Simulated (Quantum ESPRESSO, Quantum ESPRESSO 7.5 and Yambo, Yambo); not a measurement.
**MgF2 (Sellaite): G0W0 on several meshes in Yambo**

Wanted: mesh dependence of G0W0 for MgF2 (Sellaite).

Program: Quantum ESPRESSO 7.5 and Yambo 5.3.0. Level of theory: PBE and many-body steps on it, plane waves. Results are calculated unless marked as measured.

This is a report of a sequence of runs, with most program output left out.

## Step 1: The structure

The structure is tetragonal, space group P4_2/mnm (No. 136). Conventional cell: a = 4.625 Å, b = 4.625 Å, c = 3.052 Å, α = 90.00°, β = 90.00°, γ = 90.00°. Mg has 6 F at 1.98 to 2.00 Å nearest. Nearest to F lie 3 Mg at 1.98 to 2.00 Å. Farther neighbours and most contacts between anions are not listed.

The cell and positions come from the Crystallography Open Database and are kept as given unless a step says otherwise.

## Step 2: Empty states on the mesh, 2×2×2 mesh, 92 bands

This step: Quantum ESPRESSO 7.5; DFT, PBE, plane waves, norm-conserving pseudopotentials.

The sums over transitions need many empty states on a uniform mesh; this step solves for them.

pw.in reads:

```
&control
  calculation = 'nscf'
  prefix = 'x'
  outdir = 'o'
  pseudo_dir = 'pseudo'
/
&system
  ibrav = 0
  nat = 6
  ntyp = 2
  ecutwfc = 76.0
  nbnd = 92
  force_symmorphic = .true.
/
&electrons
  conv_thr = 1e-9
  electron_maxstep = 80
  diago_full_acc = .true.
  diago_thr_init = 5e-6
/
ATOMIC_SPECIES
  Mg 24.305 Mg.upf
  F 18.998 F.upf
CELL_PARAMETERS angstrom
  4.6250000000 0.0000000000 0.0000000000
  0.0000000000 4.6250000000 0.0000000000
  0.0000000000 0.0000000000 3.0520000000
ATOMIC_POSITIONS crystal
  Mg 0.0000000000 0.0000000000 0.0000000000
  Mg 0.5000000000 0.5000000000 0.5000000000
  F 0.3030000000 0.3030000000 0.0000000000
  F 0.1970000000 0.8030000000 0.5000000000
  F 0.6970000000 0.6970000000 0.0000000000
  F 0.8030000000 0.1970000000 0.5000000000
K_POINTS automatic
  2 2 2 0 0 0
```

On the command line:

```console
OMP_NUM_THREADS=1 mpirun -n 8 pw.x -nk 4 -in pw.in > pw.out
```

The job ended after 3.5 s (8 MPI ranks of Arm Neoverse V2, shared host; peak memory 0.53 GiB).

This step gave:

```
gap                                                           : 7.151 eV
k of the valence top                                          : 0, 0, 0
k of the conduction bottom                                    : 0, 0, 0
least direct gap                                              : 7.151 eV
k points computed                                             : 6
lowest point of the top converged band, above the valence top : 55.7057 eV
```

On this mesh the gap is 7.151 eV.

The density comes from a self-consistent run that is not shown.

## Step 3: Conversion and set-up

This step: Yambo 5.3.0; conversion and set-up on PBE, plane waves, norm-conserving pseudopotentials.

The states are converted to the many-body program's format and the q mesh is built.

On the command line:

```console
(cd o/x.save; p2y > p2y.log; mv SAVE ../..); yambo > setup.log
```

## Step 4: 2×2×2

Now the one-shot GW correction: screening in the RPA, then the self-energy of the levels asked for.

This step: G0W0 on PBE, plane waves, norm-conserving pseudopotentials.

gw13.in reads:

```
HF_and_locXC
gw0
dyson
ppa
em1d
rim_cut
RandQpts= 1000000
RandGvec= 1 RL
EXXRLvcs= 76 Ry
VXCRLvcs= 304 Ry
Chimod= "HARTREE"
% BndsRnXp
 1 | 92 |
%
NGsBlkXp= 9 Ry
% LongDrXp
 1 | 1 | 1 |
%
% GbndRnge
 1 | 92 |
%
DysSolver= "n"
ExtendOut
PPAPntXp= 27.21138 eV
% QPkrange
 1 | 1 | 23 | 26 |
%
```

On the command line:

```console
OMP_NUM_THREADS=2 mpirun -n 4 yambo -F gw13.in -J gw13 -C gw13 > gw13.log
```

This step gave:

```yaml
g0w0_gap_on_the_points_computed: 11.08 eV
starting_gap_on_the_mesh: 7.151 eV
k_of_the_valence_top: 0, 0, 0
k_of_the_conduction_bottom: 0, 0, 0
least_direct_g0w0_gap_on_the_computed_points: 11.08 eV
z_at_the_valence_top: 0.8346
z_at_the_conduction_bottom: 0.8995
```

The gap on the mesh goes from 7.15 eV to 11.08 eV, a correction of +3.93 eV.

## Step 5: Empty states on the mesh, 2×2×4 mesh, 92 bands

This step: Quantum ESPRESSO 7.5; DFT, PBE, plane waves, norm-conserving pseudopotentials.

Edit pw.in of step 2 so:

```diff
@@ -35,2 +35,2 @@
 K_POINTS automatic
-  2 2 2 0 0 0
+  2 2 4 0 0 0
```

On the command line:

```console
OMP_NUM_THREADS=1 mpirun -n 8 pw.x -nk 4 -in pw.in > pw.out
```

It took 4.8 s on 8 MPI ranks; peak memory 0.53 GiB.

Numbers from this step:

```
gap                                                           : 7.151 eV
k of the valence top                                          : 0, 0, 0
k of the conduction bottom                                    : 0, 0, 0
least direct gap                                              : 7.151 eV
k points computed                                             : 9
lowest point of the top converged band, above the valence top : 55.7057 eV
```

On this mesh the gap is 7.151 eV.

## Step 6: Conversion and set-up

This step: Yambo 5.3.0; conversion and set-up on PBE, plane waves, norm-conserving pseudopotentials.

On the command line:

```console
(cd o/x.save; p2y > p2y.log; mv SAVE ../..); yambo > setup.log
```

## Step 7: 2×2×4

This step: G0W0 on PBE, plane waves, norm-conserving pseudopotentials.

gw14.in reads:

```
HF_and_locXC
gw0
dyson
ppa
em1d
rim_cut
RandQpts= 1000000
RandGvec= 1 RL
EXXRLvcs= 76 Ry
VXCRLvcs= 304 Ry
Chimod= "HARTREE"
% BndsRnXp
 1 | 92 |
%
NGsBlkXp= 9 Ry
% LongDrXp
 1 | 1 | 1 |
%
% GbndRnge
 1 | 92 |
%
DysSolver= "n"
ExtendOut
PPAPntXp= 27.21138 eV
% QPkrange
 1 | 1 | 23 | 26 |
%
```

On the command line:

```console
OMP_NUM_THREADS=2 mpirun -n 4 yambo -F gw14.in -J gw14 -C gw14 > gw14.log
```

This step gave:

* G0W0 gap on the points computed: 11.08 eV
* starting gap on the mesh: 7.151 eV
* k of the valence top: 0, 0, 0
* k of the conduction bottom: 0, 0, 0
* least direct G0W0 gap on the computed points: 11.08 eV
* Z at the valence top: 0.8342
* Z at the conduction bottom: 0.9012

Against G0W0 in Yambo (2×2×2 mesh, 92 bands, screening to 122.5 eV, Godby-Needs plasmon pole), the gap moves by +0.001 eV.

## Step 8: Empty states on the mesh, 4×4×6 mesh, 92 bands

This step: Quantum ESPRESSO 7.5; DFT, PBE, plane waves, norm-conserving pseudopotentials.

Edit pw.in of step 5 so:

```diff
@@ -35,2 +35,2 @@
 K_POINTS automatic
-  2 2 4 0 0 0
+  4 4 6 0 0 0
```

On the command line:

```console
OMP_NUM_THREADS=1 mpirun -n 8 pw.x -nk 4 -in pw.in > pw.out
```

Run time: 10 s. Hardware: 8 MPI ranks; peak memory 0.53 GiB.

This step gave:

```yaml
gap: 7.151 eV
k_of_the_valence_top: 0, 0, 0
k_of_the_conduction_bottom: 0, 0, 0
least_direct_gap: 7.151 eV
k_points_computed: 28
lowest_point_of_the_top_converged_band_above_the_valence_top: 55.7057 eV
```

On this mesh the gap is 7.151 eV.

## Step 9: Conversion and set-up

This step: Yambo 5.3.0; conversion and set-up on PBE, plane waves, norm-conserving pseudopotentials.

On the command line:

```console
(cd o/x.save; p2y > p2y.log; mv SAVE ../..); yambo > setup.log
```

## Step 10: 4×4×6

This step: G0W0 on PBE, plane waves, norm-conserving pseudopotentials.

gw15.in reads:

```
HF_and_locXC
gw0
dyson
ppa
em1d
rim_cut
RandQpts= 1000000
RandGvec= 1 RL
EXXRLvcs= 76 Ry
VXCRLvcs= 304 Ry
Chimod= "HARTREE"
% BndsRnXp
 1 | 92 |
%
NGsBlkXp= 9 Ry
% LongDrXp
 1 | 1 | 1 |
%
% GbndRnge
 1 | 92 |
%
DysSolver= "n"
ExtendOut
PPAPntXp= 27.21138 eV
% QPkrange
 1 | 1 | 23 | 26 |
%
```

On the command line:

```console
OMP_NUM_THREADS=2 mpirun -n 4 yambo -F gw15.in -J gw15 -C gw15 > gw15.log
```

Numbers from this step:

```yaml
g0w0_gap_on_the_points_computed: 11.16 eV
starting_gap_on_the_mesh: 7.151 eV
k_of_the_valence_top: 0, 0, 0
k_of_the_conduction_bottom: 0, 0, 0
least_direct_g0w0_gap_on_the_computed_points: 11.16 eV
```

Against G0W0 in Yambo (2×2×2 mesh, 92 bands, screening to 122.5 eV, Godby-Needs plasmon pole), the gap moves by +0.085 eV.

## Step 11: Empty states on the mesh, 6×6×8 mesh, 92 bands

This step: Quantum ESPRESSO 7.5; DFT, PBE, plane waves, norm-conserving pseudopotentials.

Edit pw.in of step 8 so:

```diff
@@ -35,2 +35,2 @@
 K_POINTS automatic
-  4 4 6 0 0 0
+  6 6 8 0 0 0
```

On the command line:

```console
OMP_NUM_THREADS=1 mpirun -n 8 pw.x -nk 4 -in pw.in > pw.out
```

Wall time 24 s (8 MPI ranks); peak memory 0.53 GiB.

Numbers from this step:

```yaml
gap: 7.151 eV
k_of_the_valence_top: 0, 0, 0
k_of_the_conduction_bottom: 0, 0, 0
least_direct_gap: 7.151 eV
k_points_computed: 65
lowest_point_of_the_top_converged_band_above_the_valence_top: 55.7057 eV
```

On this mesh the gap is 7.151 eV.

## Step 12: Conversion and set-up

This step: Yambo 5.3.0; conversion and set-up on PBE, plane waves, norm-conserving pseudopotentials.

On the command line:

```console
(cd o/x.save; p2y > p2y.log; mv SAVE ../..); yambo > setup.log
```

## Step 13: 6×6×8

This step: G0W0 on PBE, plane waves, norm-conserving pseudopotentials.

gw16.in reads:

```
HF_and_locXC
gw0
dyson
ppa
em1d
rim_cut
RandQpts= 1000000
RandGvec= 1 RL
EXXRLvcs= 76 Ry
VXCRLvcs= 304 Ry
Chimod= "HARTREE"
% BndsRnXp
 1 | 92 |
%
NGsBlkXp= 9 Ry
% LongDrXp
 1 | 1 | 1 |
%
% GbndRnge
 1 | 92 |
%
DysSolver= "n"
ExtendOut
PPAPntXp= 27.21138 eV
% QPkrange
 1 | 1 | 23 | 26 |
%
```

On the command line:

```console
OMP_NUM_THREADS=2 mpirun -n 4 yambo -F gw16.in -J gw16 -C gw16 > gw16.log
```

This step gave:

| Property | Result |
| --- | --- |
| G0W0 gap on the points computed | 11.18 eV |
| starting gap on the mesh | 7.151 eV |
| k of the valence top | 0, 0, 0 |
| k of the conduction bottom | 0, 0, 0 |
| least direct G0W0 gap on the computed points | 11.18 eV |

Against G0W0 in Yambo (2×2×2 mesh, 92 bands, screening to 122.5 eV, Godby-Needs plasmon pole), the gap moves by +0.105 eV.

## Step 14: The runs together

| run | mesh | bands | screening cutoff (eV) | DFT gap (eV) | gap on the mesh (eV) | direct (eV) |
| --- | --- | --- | --- | --- | --- | --- |
| 2×2×2 | 2×2×2 | 92 | 122.5 | 7.151 | 11.079 | 11.079 |
| 2×2×4 | 2×2×4 | 92 | 122.5 | 7.151 | 11.080 | 11.080 |
| 4×4×6 | 4×4×6 | 92 | 122.5 | 7.151 | 11.165 | 11.165 |
| 6×6×8 | 6×6×8 | 92 | 122.5 | 7.151 | 11.184 | 11.184 |

## Step 15: Results

```yaml
2x2x2: 11.079 eV
2x2x4: 11.080 eV
4x4x6: 11.165 eV
6x6x8: 11.184 eV
known_limits: not at the basis limit; coarse k mesh
```

In words: 2×2×4: no change against 2×2×2. 4×4×6: +0.085 eV against 2×2×2. 6×6×8: +0.105 eV against 2×2×2. Bands and cutoff are finite, so the gap is not at the basis limit. The miss can reach some tenths of an eV and take either sign; the mesh is an error of its own. In the G0W0 runs levels were corrected at 1 k point alone, so a gap called «on the mesh» is the least over those, and an edge elsewhere would be missed. The 2×2×2 mesh is coarse for this cell, which bears on the long-range parts of exchange and screening.

[Paths, hosts, dates, memory and timing lines, banners, echoed tables and standing remarks are left out of the program output.]

[Logs are printed without paths, hosts, clocks, repeated set-up lines and the standing remarks that a program may print on its own settings, such as how far it seeks lower states.]

[Runs of the session that timed out or met a known fault of the program may be left out.]

[Hosts, paths, dates, database ids (printed as entryN), source tags and the programs' standing remarks are cut or masked in the printed files.]
